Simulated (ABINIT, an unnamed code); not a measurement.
# CaC2 (C2/m): G0W0 on several meshes in ABINIT, part 2 of 2

How does the mesh move the gap of CaC2 (C2/m)?

ABINIT 10.8.3; LDA and many-body steps on it, plane waves. Known limits of the many-body steps: not at the basis limit; coarse k mesh.

So far. Step 4 (4×4×2): The gap on the mesh goes from 2.18 eV to 4.17 eV, a correction of +1.99 eV. Step 5 (Empty states on the mesh, 6×6×4 mesh, 148 bands): On this mesh the gap is 2.113 eV.

## 7. 6×6×4

This step: G0W0 on LDA, plane waves, norm-conserving pseudopotentials.

File run.abi:

```
acell 3*1.0 Angstrom
rprim 
  3.578898933300 -1.915293625000 -0.000000000000
  3.578898933300 1.915293625000 0.000000000000
  -2.164249283300 0.000000000000 7.092929654600
ntypat 2
znucl 20 6
natom 6
typat 1 1 2 2 2 2
xred 
  0.797409330000 0.797409330000 0.753510350000
  0.202590670000 0.202590670000 0.246489650000
  0.079222430000 0.079222430000 0.564307530000
  0.920777570000 0.920777570000 0.435692470000
  0.451857890000 0.451857890000 0.058250210000
  0.548142110000 0.548142110000 0.941749790000
pp_dirpath "pseudos"
pseudos "Ca.upf, C.upf"
ecut 37
ngkpt 6 6 4
nshiftk 1
shiftk 0 0 0
kptopt 1
chksymbreak 0
istwfk *1
occopt 1
irdwfk 1
optdriver 4
nband 136
gwcalctyp 0
ecutsigx 37
symsigma 1
nkptgw 3
kptgw 
  -0.3333333333 -0.3333333333 0.2500000000
  0.5000000000 0.0000000000 0.5000000000
  0.0000000000 0.0000000000 0.0000000000
bdgw 
  17 20
  17 20
  17 20
ecuteps 5.2
irdscr 1
ppmodel 1
indata_prefix "in"
outdata_prefix "out"
tmpdata_prefix "tmp"
```

Run with:

```
OMP_NUM_THREADS=1 mpirun -n 4 abinit run.abi > log
```

Numbers of over 12 decimals in the logs are rounded to 6 here.

Log:

```text
.Version 10.8.3 of ABINIT. v10.8.2 released Aug 2026.

 Symmetries : space group C2/m (# 12); Bravais mC (1-face-center monocl.)
[... echo of the input left out ...]
== DATASET  1 ==================================================================
-   mpi_nproc: 4, omp_nthreads: 1 (-1 if OMP is not activated)

--- !DatasetInfo
iteration_state: {dtset: 1, }
dimensions: {natom: 6, nkpt: 47, mband: 136, nsppol: 1, nspinor: 1, nspden: 1, mpw: 7080, }
cutoff_energies: {ecut:  37.0, pawecutdg:  -1.0, }
electrons: {nelect:   3.60000000E+01, charge:   0.00000000E+00, occopt:   1.00000000E+00, tsmear:   1.00000000E-02, }

 SIGMA: Calculation of the GW corrections

 Based on a program developped by R.W. Godby, V. Olevano, G. Onida, and L. Reining.
 Incorporated in ABINIT by V. Olevano, G.-M. Rignanese, and M. Torrent.
.Using double precision arithmetic ; gwpc =  8

[... cell and pseudopotentials left out ...]
--------------------------------------------------------------------------------

 ==== K-mesh for the wavefunctions ====
 Number of points in the irreducible wedge :    47
[... list of points left out ...]
 Together with  4 symmetry operations and time-reversal symmetry
 yields   144 points in the full Brillouin Zone.

 ==== Q-mesh for screening function ====
 Number of points in the irreducible wedge :    47
[... list of points left out ...]
 Together with  4 symmetry operations and time-reversal symmetry
 yields   144 points in the full Brillouin Zone.

 vcoul_init : cutoff-mode = AUXILIARY_FUNCTION
 q-points for optical limit:   1
     1)      0.000010    0.000020    0.000030
 setmesh: FFT mesh size selected  =    45x   45x   75
          total number of points  =       151875

 Number of electrons calculated from density =   36.0000; Expected =   36.0000
[...]
number of plane-waves for wavefunctions          7077
 number of bands                                   136
 number of q-points in IBZ                          47
 number of frequencies                               2
 number of real frequencies                          1
 number of imag frequencies                          1

 matrix elements of self-energy operator (all in [eV])

 Perturbative Calculation

--- !SelfEnergy_ee
iteration_state: {dtset: 1, }
kpoint     : [  -0.333,   -0.333,    0.250, ]
spin       : 1
KS_gap     :    4.352
QP_gap     :    6.686
Delta_QP_KS:    2.334
data: !SigmaeeData |
     Band     E0 <VxcDFT>   SigX SigC(E0)      Z dSigC/dE  Sig(E)    E-E0       E
       17   1.964 -14.183 -18.013   2.880   0.776  -0.289 -14.920  -0.737   1.227
       18   2.294 -14.559 -18.621   3.158   0.773  -0.293 -15.258  -0.699   1.596
       19   6.646 -11.938  -6.133  -3.803   0.817  -0.224 -10.302   1.635   8.282
[...]
--- !SelfEnergy_ee
iteration_state: {dtset: 1, }
kpoint     : [   0.500,    0.000,    0.500, ]
spin       : 1
KS_gap     :    2.620
QP_gap     :    4.687
Delta_QP_KS:    2.068
data: !SigmaeeData |
     Band     E0 <VxcDFT>   SigX SigC(E0)      Z dSigC/dE  Sig(E)    E-E0       E
[...]
--- !SelfEnergy_ee
iteration_state: {dtset: 1, }
kpoint     : [   0.000,    0.000,    0.000, ]
spin       : 1
KS_gap     :    3.342
QP_gap     :    5.625
Delta_QP_KS:    2.283
data: !SigmaeeData |
     Band     E0 <VxcDFT>   SigX SigC(E0)      Z dSigC/dE  Sig(E)    E-E0       E
[...]
19   5.300 -11.853  -6.621  -3.333   0.814  -0.229 -10.307   1.546   6.845
       20   6.204 -12.931  -7.310  -3.471   0.808  -0.237 -11.192   1.738   7.942

== END DATASET(S) ==============================================================
================================================================================

 -outvars: echo values of variables after computation  --------
           etotal      0.0000000000E+00
            nband         136
             nkpt          47
          spgroup          12
 [... the other variables as echoed above ...]

 Calculation completed.
```

Hardware: 4 MPI ranks of Arm Neoverse V1, shared host.

This step gave:

```yaml
g0w0_gap_on_the_points_computed: 4.121 eV
starting_gap_on_the_mesh: 2.113 eV
k_of_the_valence_top: -0.3333, -0.3333, 0.25
k_of_the_conduction_bottom: 0.5, 0, 0.5
z_at_the_valence_top: 0.773
z_at_the_conduction_bottom: 0.819
least_direct_g0w0_gap_on_the_computed_points: 4.687 eV
```

Against G0W0 in ABINIT (4×4×2 mesh, 136 bands, screening to 141.5 eV, Godby-Needs plasmon pole), the gap moves by −0.050 eV.

## 8. The runs together

```
  run   mesh  bands  screening cutoff (eV)  DFT gap (eV)  gap on the mesh (eV)  direct (eV)  ε∞ used
4×4×2  4×4×2    136                  141.5         2.180                 4.171        4.669     3.89
6×6×4  6×6×4    136                  141.5         2.113                 4.121        4.687     3.86
```

## 9. Summary of results

- 4×4×2: 4.171 eV
- 6×6×4: 4.121 eV
- known limits: not at the basis limit; coarse k mesh

**Reading.** 6×6×4: −0.050 eV against 4×4×2, −0.067 eV of it in the start. Bands and cutoff are finite, so the gap is not at the basis limit. The miss can reach some tenths of an eV and take either sign; the mesh is an error of its own. In the G0W0 runs levels were corrected at 3 k points alone, so a gap called «on the mesh» is the least over those, and an edge elsewhere would be missed. A denser mesh or path gives a starting gap of 2.11 eV: the GW mesh misses a band edge, so its gaps are not the fundamental one. The 4×4×2 mesh is coarse for this cell, which bears on the long-range parts of exchange and screening.

[Paths, hosts, dates, memory and timing lines, banners, echoed tables and standing remarks are left out of the program output.]

[Logs are printed without paths, hosts, clocks, repeated set-up lines and the standing remarks that a program may print on its own settings, such as how far it seeks lower states.]

[Runs of the session that timed out or met a known fault of the program may be left out.]

[Hosts, paths, dates, database ids (printed as entryN), source tags and the programs' standing remarks are cut or masked in the printed files.]

[G0W0 gaps are taken among the corrected bands and points alone; a level outside them can change the order at an edge.]

[Where the unnamed code stands beside ABINIT at settings called matched, ABINIT's density can come from a denser mesh and the files from another edition; pairs whose starting gaps differed by over 0.03 eV were left out, so agreement reads better than it is.]
